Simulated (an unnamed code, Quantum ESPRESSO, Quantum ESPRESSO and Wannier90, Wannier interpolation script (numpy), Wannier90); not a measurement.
**NbIr: intrinsic spin Hall effect**

Aim: the intrinsic spin Hall conductivity of NbIr and its change with filling.

Method: PBE, plane waves, spinors with spin–orbit coupling; Wannier interpolation, in Quantum ESPRESSO and Wannier90.

Most raw output is cut from this account.

### 1. The starting structure

Symmetry: P4/mmm, No. 123, tetragonal system. The conventional cell has a = 2.850 Å, b = 2.850 Å, c = 3.861 Å, α = 90.00°, β = 90.00°, γ = 90.00°. Nearest to Nb lie 8 Ir at 2.79 Å and 4 Nb at 2.85 Å. Nearest to Ir lie 8 Nb at 2.79 Å and 4 Ir at 2.85 Å. Farther neighbours are not listed.

The cell is taken from the Crystallography Open Database. 

### 2. SCF on spinors

A spin Hall current needs spin–orbit coupling here, so the states are spinors from the start. The run fixes the density and the energy scale for the windows of the Wannier step.

Input file scf.in:

```
&control
  calculation = 'scf', prefix = 'w', outdir = './tmp', pseudo_dir = './pseudo'
/
&system
  ibrav = 0, nat = 2, ntyp = 2
  ecutwfc = 70
  occupations = 'smearing', smearing = 'fd', degauss = 0.003675
  nbnd = 55
  noncolin = .true., lspinorb = .true.
/
&electrons
  conv_thr = 1e-09, mixing_beta = 0.4, mixing_mode = 'plain', electron_maxstep = 100
/
CELL_PARAMETERS angstrom
 2.85034744 0.00000000 0.00000000
 0.00000000 2.85034744 0.00000000
 0.00000000 0.00000000 3.86100000
ATOMIC_SPECIES
 Nb 1.0 Nb.upf
 Ir 1.0 Ir.upf
ATOMIC_POSITIONS crystal
 Nb 0.50000000 0.50000000 0.50000000
 Ir 0.00000000 0.00000000 0.00000000
K_POINTS automatic
 7 7 6 0 0 0
```

Launch:

```sh
$ OMP_NUM_THREADS=1 mpirun -n 2 pw.x -nk 2 -in scf.in > scf.out
```

Elapsed: 58 s, on 2 MPI ranks of Arm Neoverse V2, shared host; 1.9 min of CPU time.

Read from the output:

```
Fermi energy : 22.03 eV
```

The run, held to time reversal, converged; its Fermi energy lies at 22.03 eV on this program's zero.

### 3. Reference path

A path that lies mostly off the mesh serves as the test of the interpolation.

Input file bands.in:

```
&control
  calculation = 'bands', prefix = 'w', outdir = './tmp', pseudo_dir = './pseudo', verbosity = 'low'
/
&system
  ibrav = 0, nat = 2, ntyp = 2
  ecutwfc = 70
  occupations = 'smearing', smearing = 'fd', degauss = 0.003675
  nbnd = 55
  noncolin = .true., lspinorb = .true.
/
&electrons
  conv_thr = 1e-09, mixing_beta = 0.4, mixing_mode = 'plain', electron_maxstep = 100, diago_full_acc = .true.
/
CELL_PARAMETERS angstrom
 2.85034744 0.00000000 0.00000000
 0.00000000 2.85034744 0.00000000
 0.00000000 0.00000000 3.86100000
ATOMIC_SPECIES
 Nb 1.0 Nb.upf
 Ir 1.0 Ir.upf
ATOMIC_POSITIONS crystal
 Nb 0.50000000 0.50000000 0.50000000
 Ir 0.00000000 0.00000000 0.00000000
K_POINTS crystal_b
6
 0.00000000 0.00000000 0.00000000 10
 0.00000000 0.50000000 0.00000000 10
 0.50000000 0.50000000 0.00000000 10
 0.00000000 0.00000000 0.00000000 10
 0.00000000 0.00000000 0.50000000 10
 0.00000000 0.50000000 0.50000000 10
```

Launch:

```sh
$ OMP_NUM_THREADS=1 mpirun -n 2 pw.x -nk 2 -in bands.in > bands.out
```

The job ended after 74 s (2 MPI ranks; 2.5 min of CPU time).

### 4. States on the Wannier mesh

This interface needs every point of a uniform mesh, without symmetry, and many empty states for the outer window.

Input file nscf.in:

```
&control
  calculation = 'nscf', prefix = 'w', outdir = './tmp', pseudo_dir = './pseudo', verbosity = 'low'
/
&system
  ibrav = 0, nat = 2, ntyp = 2
  ecutwfc = 70
  occupations = 'smearing', smearing = 'fd', degauss = 0.003675
  nbnd = 90
  noncolin = .true., lspinorb = .true.
  nosym = .true., noinv = .true.
/
&electrons
  conv_thr = 1e-09, mixing_beta = 0.4, mixing_mode = 'plain', electron_maxstep = 100, diago_full_acc = .true.
/
CELL_PARAMETERS angstrom
 2.85034744 0.00000000 0.00000000
 0.00000000 2.85034744 0.00000000
 0.00000000 0.00000000 3.86100000
ATOMIC_SPECIES
 Nb 1.0 Nb.upf
 Ir 1.0 Ir.upf
ATOMIC_POSITIONS crystal
 Nb 0.50000000 0.50000000 0.50000000
 Ir 0.00000000 0.00000000 0.00000000
K_POINTS crystal
100
 0.0000000000 0.0000000000 0.0000000000 0.01000000
 0.0000000000 0.0000000000 0.2500000000 0.01000000
 0.0000000000 0.0000000000 0.5000000000 0.01000000
 ... (the rest of the uniform mesh)
```

Launch:

```sh
$ OMP_NUM_THREADS=1 mpirun -n 2 pw.x -nk 2 -in nscf.in > nscf.out
```

Wall time 5.4 min (2 MPI ranks).

### 5. The interface to Wannier90

Overlaps between neighbouring points give spreads and the position operator; the spin matrices serve the spin current.

Input file pw2wan.in:

```
&inputpp
  outdir = './tmp', prefix = 'w', seedname = 'w'
  write_mmn = .true., write_amn = .true., write_spn = .true., spn_formatted = .true.
/
```

Launch:

```sh
$ OMP_NUM_THREADS=1 mpirun -n 2 pw2wannier90.x -in pw2wan.in > pw2wannier90.out
```

Elapsed: 46 s, on 2 MPI ranks.

### 6. Wannier90

The subspace is chosen for smoothness across the zone with the frozen states kept; with no localisation steps the functions are the projections of the trial orbitals on that subspace.

Input file w.win:

```
num_wann = 36
num_bands = 74
exclude_bands = 1-16
dis_win_max = 63.33
dis_froz_max = 25.03
dis_num_iter = 40
dis_conv_tol = 1e-7
dis_mix_ratio = 0.8
num_iter = 0
conv_tol = 1e-6
conv_window = 4
num_print_cycles = 50
guiding_centres = true
spinors = true
spn_formatted = true
write_u_matrices = true
begin projections
f=0.500000,0.500000,0.500000:s;p;d
f=0.000000,0.000000,0.000000:s;p;d
end projections
begin unit_cell_cart
ang
 2.85034744 0.00000000 0.00000000
 0.00000000 2.85034744 0.00000000
 0.00000000 0.00000000 3.86100000
end unit_cell_cart
begin atoms_frac
Nb 0.50000000 0.50000000 0.50000000
Ir 0.00000000 0.00000000 0.00000000
end atoms_frac
mp_grid = 5 5 4
begin kpoints
 0.0000000000 0.0000000000 0.0000000000
 0.0000000000 0.0000000000 0.2500000000
 0.0000000000 0.0000000000 0.5000000000
 ... (the rest of the uniform mesh)
end kpoints
```

Launch:

```sh
$ OMP_NUM_THREADS=1 mpirun -n 2 wannier90.x w > wannier90.out
```

Wannier90's subspace iteration was stopped at its cap, which is common practice; the check of the interpolation is the first test of the model.

Read from the output:

```
gauge-invariant spread : 33.25 Å²
diagonal spread        : 0.001461 Å²
off-diagonal spread    : 23.29 Å²
total spread           : 56.54 Å²
```

### 7. Check of the interpolation

Before any sum the model is held against the path.

Input file w.win:

```
(the same file with)
geninterp = true
```

Launch:

```sh
$ OMP_NUM_THREADS=1 postw90.x w > geninterp.out
```

Wannier model against the run's bands. The electronic bands at the labelled points (eV, zero at the Fermi level; # counts the bands kept):

```csv
point,#9,#10,#11,#12,#13,#14,#15,#16
Γ,-2.18,-2.18,-1.01,-1.01,-0.17,-0.17,1.52,1.52
halfway,-1.88,-1.88,-1.08,-1.08,-0.52,-0.52,-0.17,-0.17
X,-1.86,-1.86,-1.85,-1.85,-1.57,-1.57,-0.91,-0.91
halfway,-2.70,-2.70,-0.27,-0.27,1.50,1.50,1.70,1.70
M,1.35,1.35,1.97,1.97,2.38,2.38,3.48,3.48
halfway,-3.00,-3.00,-1.90,-1.90,0.65,0.65,1.02,1.02
Γ,-2.18,-2.18,-1.01,-1.01,-0.17,-0.17,1.52,1.52
halfway,-1.92,-1.92,-1.53,-1.53,-0.10,-0.10,0.19,0.19
Z,-2.40,-2.40,-1.23,-1.23,-1.18,-1.18,0.06,0.06
halfway,-1.78,-1.78,-1.66,-1.66,-1.47,-1.47,-0.68,-0.68
R,-2.12,-2.12,-0.47,-0.47,0.34,0.34,1.14,1.14
```

The same for DFT:

```csv
point,#9,#10,#11,#12,#13,#14,#15,#16
Γ,-2.18,-2.18,-1.01,-1.01,-0.17,-0.17,1.52,1.52
X,-1.87,-1.87,-1.85,-1.85,-1.58,-1.58,-0.92,-0.92
M,1.33,1.33,1.99,1.99,2.23,2.23,3.23,3.23
Γ,-2.18,-2.18,-1.01,-1.01,-0.17,-0.17,1.52,1.52
Z,-2.40,-2.40,-1.23,-1.23,-1.18,-1.18,0.06,0.06
R,-2.12,-2.12,-0.46,-0.46,0.27,0.27,1.31,1.31
```

Numbers from this step:

```yaml
miss_along_the_path_near_the_fermi_energy_r_m_s: 0.0281 eV
miss_along_the_path_near_the_fermi_energy_largest: 0.1759 eV
```

### 8. Interpolation on dense meshes

The spin Berry curvature peaks sharply where spin–orbit coupling splits states near the Fermi energy, so the sum is repeated on finer meshes, and a temperature smooths the occupation step.

A script takes Wannier90's subspace and gauge as they are, with no iterations of its own, and reads the exact spin matrices. Pairs of states closer than 0.02 eV are damped in the spin and orbital sums (the key broadening serves the optics alone). Meshes are rounded to multiples of the Wannier mesh, and the results are averaged over the point group, which imposes its zeros and equalities. The key l_leaves_out drops the listed p shells from the orbital operator. 

Input file berry.in:

```
seed = w
model = wannier90
reduce_mesh = true
fermi_energy = 22.03203
temperature = 300
threads = 2
electrons = 14
meshes = 20 20 16  40 40 32  60 60 48
outer_window = 13.32 63.33
frozen_window = 13.32 25.03
l_leaves_out = 2 5  # p shells of the metals
broadening = 0.05
```

Launch:

```sh
$ python berry.py berry.in
```

Elapsed: 48 s, on 2 threads; peak memory 0.45 GiB.

The model follows the run's bands within 1.5 eV of the Fermi energy to 28 meV r.m.s. and 176 meV at worst, inside the 50 and 400 meV that were set as limits.

On the meshes from coarse to fine the spin Hall component z:xy at 300 K reads 198, 222 and 214 (hbar/e) S/cm. The last step changes it by about 4 %.

T = 300 K, mesh [60, 60, 48]. Spin Hall conductivity against shift of the Fermi energy, zero at the neutral filling; values in (hbar/e) S/cm:

```csv
shift of the Fermi energy (eV),z:xy,x:yz,y:zx
-1.50,282,628,606
-1.35,250,397,460
-1.20,326,483,599
-1.05,165,570,646
-0.95,40,576,668
-0.80,156,530,689
-0.65,63.9,392,441
-0.50,97.4,290,262
-0.35,210,292,233
-0.20,322,286,260
-0.05,222,195,148
0.00,214,150,96.7
0.05,198,120,58.1
0.20,-50,109,-20.3
0.35,7.2,88.6,13.3
0.50,80.7,56.8,-13.6
0.65,110,53.2,-20.6
0.80,113,98.3,23.9
0.95,116,150,79.9
1.05,115,202,135
1.20,122,276,232
1.35,161,333,351
1.50,395,347,349
```

### 9. Spin Hall conductivity by postw90

postw90 gives one component by its own formula, as a check of size and sign.

Input file w.win:

```
(the same file with)
berry = true
berry_task = shc
shc_method = qiao
berry_kmesh = 15 15 12
shc_alpha = 1
shc_beta = 2
shc_gamma = 3
kubo_adpt_smr = false
kubo_smr_fixed_en_width = 0.02
fermi_energy_min = 21.0320
fermi_energy_max = 23.0320
fermi_energy_step = 0.1
```

Launch:

```sh
$ OMP_NUM_THREADS=1 mpirun -n 2 postw90.x w > shc.out
```

T = 0 K, mesh [15, 15, 12]. The spin Hall conductivity, z:xy by shift of the Fermi energy, zero at the Fermi energy typed for the model:

```csv
shift of the Fermi energy (eV),"spin Hall conductivity, z:xy ((hbar/e) S/cm)"
-1.000,-65.2
-0.900,24.5
-0.800,349
-0.700,368
-0.600,265
-0.500,-604
-0.400,66.1
-0.300,185
-0.200,257
-0.100,259
0.000,308
0.100,94.2
0.200,51.2
0.300,-573
0.400,-13
0.500,118
0.600,157
0.700,74.6
0.800,14.5
0.900,25.9
1.000,55.4
```

The scan is centred on the Fermi energy typed for the model. At zero temperature and on this coarse mesh it is a rough check: at zero shift it gives 308, and the dense sum at 300 K gave 214 for this component.

### 10. By hand

The volume an atom is 15.68 Å³, and its cube root, d = 2.50 Å, serves as a length scale. One conductance quantum over that length gives (e²/h)/d = 3.874×10⁻⁵ S / 2.50×10⁻⁸ cm = 1550 S/cm. The computed 214 (ħ/e) × S/cm is 0.14 of that. For a sample with a resistivity of 50 μΩ cm (σ = 2×10⁴ S/cm, a value assumed for the example) the spin Hall angle, θ = (2e/ħ) σ_s/σ, would be 2 × 214/20000 = 2.1 %; authors who leave out the factor 2 quote half of that.

### 11. Summary of results

| Property | Result |
| --- | --- |
| spin Hall conductivity z:xy (spin:current,field) at 300 K | 214 (hbar/e) S/cm |
| orbital Hall conductivity z:xy at 300 K, atom-centred L of d and f shells and p of p-block atoms | 4298 (hbar/e) S/cm |
| Wannier functions | 36, miss along the path 28 meV r.m.s. near the Fermi energy |

The spin Hall conductivity z:xy is 214 (hbar/e) S/cm. Within ±1.0 eV this spin Hall component is largest in size, about 322, with the Fermi energy shifted by -0.20 eV, and it changes sign in that range; away from zero shift the mesh wasn't checked. Along the transition series the intrinsic spin Hall conductivity tends to be negative up to about seven s and d electrons an atom and positive beyond, following the sign of L·S. This crystal has 7, near the change of sign. Only the intrinsic part is computed; wherever there are carriers, scattering adds side-jump and skew parts of either sign.

[Logs and program files are shortened in this print: banners, set-up blocks, solver, clock and traceback lines can be left out without a mark of their own.]

[Logs are printed without paths, hosts, clocks, repeated set-up lines and the standing remarks that a program may print on its own settings, such as how far it seeks lower states.]

[Hosts, paths, dates, database ids (printed as entryN), source tags and the programs' standing remarks are cut or masked in the printed files.]

[Where a cell is said to come from a database of computed structures, the database is the Materials Project.]

[Lattice constants of own cells that a recipe calls measured were typed without a cited source.]

[This study's Quantum ESPRESSO runs used version 7.5.]
